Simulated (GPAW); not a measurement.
# Core-hole calculation of the S K edge in Cu2GeS3 (Cc)

What does one-electron theory with a core hole give for the S K edge of Cu2GeS3 (Cc)?

Method: X-ray absorption from dipole matrix elements to empty bands, plane-wave PAW LDA, in GPAW 26.7.0.

### Step 1. The structure

It takes space group Cc (No. 9, monoclinic). The conventional cell has a = 6.418 Å, b = 11.203 Å, c = 6.440 Å, α = 90.00°, β = 109.07°, γ = 90.00°. Nearest to Ge lie 4 S at 2.21 to 2.35 Å. Nearest to Cu lie 4 S at 2.27 to 2.30 Å. Nearest to Cu lie 4 S at 2.28 to 2.31 Å. Nearest to S lie 2 Cu at 2.30 to 2.31 Å and 2 Ge at 2.32 to 2.35 Å. Nearest to S lie 1 Ge at 2.21 Å and 3 Cu at 2.27 to 2.28 Å. Nearest to S lie 1 Ge at 2.21 Å and 3 Cu at 2.27 to 2.28 Å. Farther neighbours and most contacts between anions are not listed.

### Step 2. The field without a hole

The ground state comes first: it tells whether the system has a gap, which decides how the excited electron is treated.

scf.py reads:

```python
import numpy as np
from ase import Atoms
from ase.parallel import parprint, paropen
from gpaw import GPAW, PW, FermiDirac, Mixer, MixerDif, setup_paths
from gpaw.test import gen
setup_paths.insert(0, '.')
gen('S', name='nch1s', xcname='LDA', corehole=(1, 0, 0), write_xml=True)
from gpaw.mpi import world
world.barrier()

atoms = Atoms('Ge2Cu4S6',
    cell=[[3.20889005, -5.60146578, 0],
     [3.20889005, 5.60146578, 0],
     [-2.10433514, 0, 6.08623479]],
    scaled_positions=[[0.72358907, 0.54871882, 0.37919192],
     [0.54871882, 0.72358907, 0.87919192],
     [0.37284027, 0.86894835, 0.36024284],
     [0.03059565, 0.20058297, 0.36002952],
     [0.86894835, 0.37284027, 0.86024284],
     [0.20058297, 0.03059565, 0.86002952],
     [0.41344061, 0.57796992, 0.4935472],
     [0.57796992, 0.41344061, 0.9935472],
     [0.91580379, 0.08466488, 0.98477142],
     [0.08466488, 0.91580379, 0.48477142],
     [0.25028768, 0.74456001, 0.9872171],
     [0.74456001, 0.25028768, 0.4872171]],
    pbc=True)
atoms.calc = calc = GPAW(legacy_gpaw=True, mode=PW(430), xc='LDA', setups={6: 'nch1s'},
    kpts={'size': (3, 3, 3), 'gamma': True}, occupations=FermiDirac(0.05),
    charge=0, mixer=Mixer(0.1, 5, 50), maxiter=150,
    convergence={'density': 0.0001}, txt='scf.txt')
energy = atoms.get_potential_energy() + calc.get_reference_energy()
ef = calc.get_fermi_level()
out = dict(energy=energy, fermi=ef, forces=atoms.get_forces().tolist())
parprint(f'all-electron energy {energy:.4f} eV, Fermi level {ef:.4f} eV')
ev = np.array([[calc.get_eigenvalues(k, s) for k in range(len(calc.get_ibz_k_points()))] for s in range(calc.get_number_of_spins())])
out['homo'], out['lumo'], out['counts'] = ev[ev < ef].max(), ev[ev > ef].min(), sorted(set((ev < ef).sum((0, 2)).tolist()))
out['filled'] = (ev[:, 0] < ef).sum(1).tolist()
import json
with paropen('out.json', 'w') as f:
    json.dump(out, f)
```

On the command line:

```
$ OMP_NUM_THREADS=1 mpirun -n 4 gpaw python scf.py
```

Numbers of over 12 decimals in the logs are rounded to 6 here.

Output:

```text
Input parameters:
  convergence: {density: 0.0001}
  kpts: {gamma: True,
         size: (3, 3, 3)}
  maxiter: 150
  mixer: {backend: pulay,
          beta: 0.1,
          method: separate,
          nmaxold: 5,
          weight: 50}
  mode: {ecut: 430.0,
         name: pw}
  occupations: {fixmagmom: False,
                name: fermi-dirac,
                width: 0.05}
  setups: {6: nch1s}

Initialize ...

[... PAW data sets ...]

Reference energy: -358787.527279  # eV

Spin-paired calculation

[... convergence settings ...]
Symmetries present (total): 1
  [... symmetry matrices ...]

27 k-points: 3 x 3 x 3 Monkhorst-Pack grid
14 k-points in the irreducible part of the Brillouin zone
       k-points in crystal coordinates                weights
   0:     0.00000000    0.00000000    0.00000000          1/27
   1:     0.00000000    0.00000000    0.33333333          2/27
   2:     0.00000000    0.33333333   -0.33333333          2/27
   3:     0.00000000    0.33333333    0.00000000          2/27
   4:     0.00000000    0.33333333    0.33333333          2/27
   5:     0.33333333   -0.33333333   -0.33333333          2/27
   6:     0.33333333   -0.33333333    0.00000000          2/27
   7:     0.33333333   -0.33333333    0.33333333          2/27
   8:     0.33333333    0.00000000   -0.33333333          2/27
   9:     0.33333333    0.00000000    0.00000000          2/27
          ...
  13:     0.33333333    0.33333333    0.33333333          2/27

Wave functions: Plane wave expansion
  Cutoff energy: 430.000 eV
  Number of coefficients (min, max): 4403, 4452
  Pulay-stress correction: 0.000000 eV/Ang^3 (de/decut=0.000000)
  Using FFTW library
  Wavefunction extrapolation:
    Improved wavefunction reuse through dual PAW basis

Occupation numbers: Fermi-Dirac:
  width: 0.0500  # eV

Eigensolver
   Davidson(niter=2)

Densities:
  Coarse grid: 32*32*32 grid
  Fine grid: 64*64*64 grid
  Total Charge: 0.000000

Density mixing:
  Method: separate
  Backend: pulay
  Linear mixing parameter: 0.1
  old densities: 5
  Width of damping distribution: 1.1
  Damping of long wavelength oscillations: 50

[... Hamiltonian set-up ...]
Number of atoms: 12
Number of atomic orbitals: 68
Number of bands in calculation: 57
Number of valence electrons: 88
Bands to converge: occupied

... initialized

Initializing position-dependent things.

Density initialized from atomic densities
Creating initial wave functions:
  57 bands from LCAO basis set

                 S

               S   Ge
         Cu          S
             S   Cu
                   S  Cu
             Cu
                S   Ge

Atomic positions and initial magnetic moments

Positions:
   0 Ge     3.284749   -0.979530    2.307851    ( 0.0000,  0.0000,  0.0000)
   1 Ge     2.232582    0.979530    5.350968    ( 0.0000,  0.0000,  0.0000)
   2 Cu     3.226691    2.778932    2.192523    ( 0.0000,  0.0000,  0.0000)
   3 Cu    -0.015796    0.952178    2.191224    ( 0.0000,  0.0000,  0.0000)
   4 Cu     2.174524   -2.778932    5.235640    ( 0.0000,  0.0000,  0.0000)
   5 Cu    -1.067964   -0.952178    5.234342    ( 0.0000,  0.0000,  0.0000)
   6 S      2.142739    0.921605    3.003844    ( 0.0000,  0.0000,  0.0000)
   7 S      1.090571   -0.921605    6.046962    ( 0.0000,  0.0000,  0.0000)
   8 S      1.138105   -4.655596    5.993550    ( 0.0000,  0.0000,  0.0000)
   9 S      2.190272    4.655596    2.950433    ( 0.0000,  0.0000,  0.0000)
  10 S      1.114921    2.768650    6.008435    ( 0.0000,  0.0000,  0.0000)
  11 S      2.167089   -2.768650    2.965318    ( 0.0000,  0.0000,  0.0000)

Unit cell:
           periodic     x           y           z      points  spacing
  1. axis:    yes    3.208890   -5.601466    0.000000    32     0.1667
  2. axis:    yes    3.208890    5.601466    0.000000    32     0.1667
  3. axis:    yes   -2.104335    0.000000    6.086235    32     0.1902

  Lengths:   6.455493   6.455493   6.439758
  Angles:   99.348069  99.348069 120.386131

Effective grid spacing dv^(1/3) = 0.1883

iter:   1   -64.196343
iter:   2   -62.506140   -0.83  -1.23
iter:   3   -61.531844   -1.19  -1.26
iter:   4   -61.278487   -2.10  -1.37
iter:   5   -61.134138   -2.15  -1.51
iter:   6   -61.126516   -2.03  -1.78
iter:   7   -61.076542   -2.30  -2.11
iter:   8   -61.065832   -3.11  -2.46
iter:   9   -61.063270c  -4.06  -2.70
iter:  10   -61.063164c  -4.72  -3.13
iter:  11   -61.063109c  -5.72  -3.21
iter:  12   -61.063067c  -5.43  -3.31
iter:  13   -61.063062c  -6.08  -3.47
iter:  14   -61.063052c  -6.49  -3.53
iter:  15   -61.063059c  -6.34  -3.88
iter:  16   -61.063058c  -6.88  -4.15c
iter:  17   -61.063051c  -7.10  -4.44c
iter:  18   -61.063052c  -8.18c -4.80c

Converged after 18 iterations.

Dipole moment: (-8.889559, 0.000000, 22.186612) |e|*Ang

Energy contributions relative to reference atoms: (reference = -358787.527279)

Kinetic:        +24.341747
Potential:      -29.173373
External:        +0.000000
XC:             -56.812823
Entropy (-ST):   -0.005425
Local:           +0.584110
SIC:             +0.000000
--------------------------
Free energy:    -61.065764
Extrapolated:   -61.063052

Showing only first 2 kpts
 Kpt  Band  Eigenvalues  Occupancy
  0    42      5.71423    1.92575
  0    43      5.76827    1.79590
  0    44      5.93903    0.44870
  0    45      6.67529    0.00000

  1    42      5.45214    1.99959
  1    43      5.51344    1.99861
  1    44      6.66255    0.00000
  1    45      6.73696    0.00000

Fermi level: 5.87701

Gap: 0.171 eV
Transition (v -> c):
  (s=0, k=0, n=43, [0.00, 0.00, 0.00]) -> (s=0, k=0, n=44, [0.00, 0.00, 0.00])
No difference between direct/indirect transitions

Forces in eV/Ang:
  0 Ge   -0.04995    0.08236   -0.06592
  1 Ge   -0.04995   -0.08236   -0.06592
  2 Cu    0.01385   -0.00271    0.00125
  3 Cu   -0.01138   -0.01577    0.00318
  4 Cu    0.01385    0.00271    0.00125
  5 Cu   -0.01138    0.01577    0.00318
  6 S    -0.11479    0.21262   -0.16960
  7 S    -0.11479   -0.21262   -0.16960
  8 S     0.33958   -0.00029    0.11962
  9 S     0.33958    0.00029    0.11962
 10 S    -0.17746    0.30674    0.11127
 11 S    -0.17746   -0.30674    0.11127
Scalar-relativistic atomic LDA calculation for S (Sulfur, Z=16)
Core hole in 1s state (1s occupation: 2.0)
450 radial gridpoints.
|------------------------------------------------|
|------------------------------------------------|
[... the atom generator's iteration count ...]

Energy contributions:
-------------------------
Kinetic:     +398.923399
XC:           -24.210329
Potential:   -772.509196
-------------------------
Total:       -397.796126

state      eigenvalue         ekin         rmax
-----------------------------------------------
1s^2.0 :   -88.078630   121.519046        0.063
2s^2.0 :    -7.745453    18.438857        0.389
2p^6.0 :    -5.751715    17.606302        0.325
3s^2.0 :    -0.634959     2.788351        1.406
3p^4.0 :    -0.261139     1.948270        1.598
-----------------------------------------------
(units: Bohr and Hartree)

Generating PAW setup
Kinetic energy of the core from tauc = 386.637961
Cutoffs:
rc(s)=1.840
rc(p)=1.850
rc(d)=1.700
rc(vbar)=1.720
rc(comp)=1.430
rc(nct)=1.850

Kinetic energy of the core states: 385.553617
Charge: 0.0
Core electrons: 10.0
Valence electrons: 6.0
Pseudo-core charge: 0.059824
Shape function alpha=4.890
Pseudo-electron charge 6.430847
state    eigenvalue         norm
--------------------------------
3s(2) :    -0.634959     1.191395
*s    :     0.365041
3p(4) :    -0.261139     0.997058
*p    :     0.738861
*d    :     0.000000
--------------------------------

Diagonalizing with gridspacing h=0.050

state   all-electron     PAW
-------------------------------
3s:      -0.634959    -0.635587
3p:      -0.261139    -0.261554
*d:                    0.043150
*f:                    0.074695
-------------------------------
all-electron energy -358848.5903 eV, Fermi level 5.8770 eV
```

The job ended after 24 s (4 MPI ranks of Arm Neoverse V2, shared host; peak memory 0.27 GiB).

The mesh shows a gap of only 0.17 eV, so the system is treated as a metal and the core electron is put at the Fermi level (neutral cell).

### Step 3. Reference energy of the cell

The photon energy needs a difference of total energies, so the cell and mesh of the coming hole run are first run without a hole.

This run holds the same structure in another cell (a 6.455 → 6.418 Å, b 6.455 → 6.440 Å, c 6.440 → 6.455 Å, β 99.3 → 60.2°, γ 120.4 → 109.1°).

scf.py reads:

```python
import numpy as np
from ase import Atoms
from ase.parallel import parprint, paropen
from gpaw import GPAW, PW, FermiDirac, Mixer, MixerDif, setup_paths
from gpaw.test import gen
setup_paths.insert(0, '.')
gen('S', name='nch1s', xcname='LDA', corehole=(1, 0, 0), write_xml=True)
from gpaw.mpi import world
world.barrier()

atoms = Atoms('Ge2Cu4S6',
    cell=[[6.4177801, 0, 0],
     [-2.10433514, 0, 6.08623479],
     [3.20889005, -5.60146578, 0]],
    scaled_positions=[[0.54871882, 0.37919192, 0.17487025],
     [0.72358907, 0.87919192, 0.82512975],
     [0.86894835, 0.36024284, 0.50389192],
     [0.20058297, 0.36002952, 0.83001268],
     [0.37284027, 0.86024284, 0.49610808],
     [0.03059565, 0.86002952, 0.16998732],
     [0.57796992, 0.4935472, 0.83547069],
     [0.41344061, 0.9935472, 0.16452931],
     [0.08466488, 0.98477142, 0.83113891],
     [0.91580379, 0.48477142, 0.16886109],
     [0.74456001, 0.9872171, 0.50572767],
     [0.25028768, 0.4872171, 0.49427233]],
    pbc=True)
atoms.calc = calc = GPAW(legacy_gpaw=True, mode=PW(430), xc='LDA', setups={6: 'nch1s'},
    kpts={'size': (3, 3, 3), 'gamma': True}, occupations=FermiDirac(0.1),
    charge=0, mixer=Mixer(0.1, 5, 50), maxiter=150,
    convergence={'density': 0.0001}, txt='scf.txt')
energy = atoms.get_potential_energy() + calc.get_reference_energy()
ef = calc.get_fermi_level()
out = dict(energy=energy, fermi=ef, forces=atoms.get_forces().tolist())
parprint(f'all-electron energy {energy:.4f} eV, Fermi level {ef:.4f} eV')
ev = np.array([[calc.get_eigenvalues(k, s) for k in range(len(calc.get_ibz_k_points()))] for s in range(calc.get_number_of_spins())])
out['homo'], out['lumo'], out['counts'] = ev[ev < ef].max(), ev[ev > ef].min(), sorted(set((ev < ef).sum((0, 2)).tolist()))
out['filled'] = (ev[:, 0] < ef).sum(1).tolist()
import json
with paropen('out.json', 'w') as f:
    json.dump(out, f)
```

Output:

```text
Input parameters:
  convergence: {density: 0.0001}
  kpts: {gamma: True,
         size: (3, 3, 3)}
  maxiter: 150
  mixer: {backend: pulay,
          beta: 0.1,
          method: separate,
          nmaxold: 5,
          weight: 50}
  mode: {ecut: 430.0,
         name: pw}
  occupations: {fixmagmom: False,
                name: fermi-dirac,
                width: 0.1}
  setups: {6: nch1s}

Initialize ...

[...]
3s(2) :    -0.634959     1.191395
*s    :     0.365041
3p(4) :    -0.261139     0.997058
*p    :     0.738861
*d    :     0.000000
--------------------------------

Diagonalizing with gridspacing h=0.050

state   all-electron     PAW
-------------------------------
3s:      -0.634959    -0.635587
3p:      -0.261139    -0.261554
*d:                    0.043150
*f:                    0.074695
-------------------------------
all-electron energy -358848.5887 eV, Fermi level 5.9478 eV
[key lines of the parts left out:]
Converged after 16 iterations.
Dipole moment: (-8.889579, 0.000000, 22.185208) |e|*Ang
Free energy:    -61.075061
Fermi level: 5.94779
```

The job ended after 22 s (4 MPI ranks; peak memory 0.27 GiB; 86 s of CPU time).

Reference energy: -358848.589 eV with the cores included.

(Part 1 of 3 ends here.)

[Banner, clock and machine lines of the logs are left out without a mark of their own.]

[Logs are printed without paths, hosts, clocks, repeated set-up lines and the standing remarks that a program may print on its own settings, such as how far it seeks lower states.]

[Hosts, paths, dates, database ids (printed as entryN), source tags and the programs' standing remarks are cut or masked in the printed files.]

[Lists of maxima count a maximum above −3 eV only where it reaches 4 % of the highest in the window and stands out from its surroundings by 2 % of it (1.5 % where it reaches 55 %); shoulders and weaker maxima are passed over, and of the rest the first, up to two pre-edge ones and the few strongest are named.]
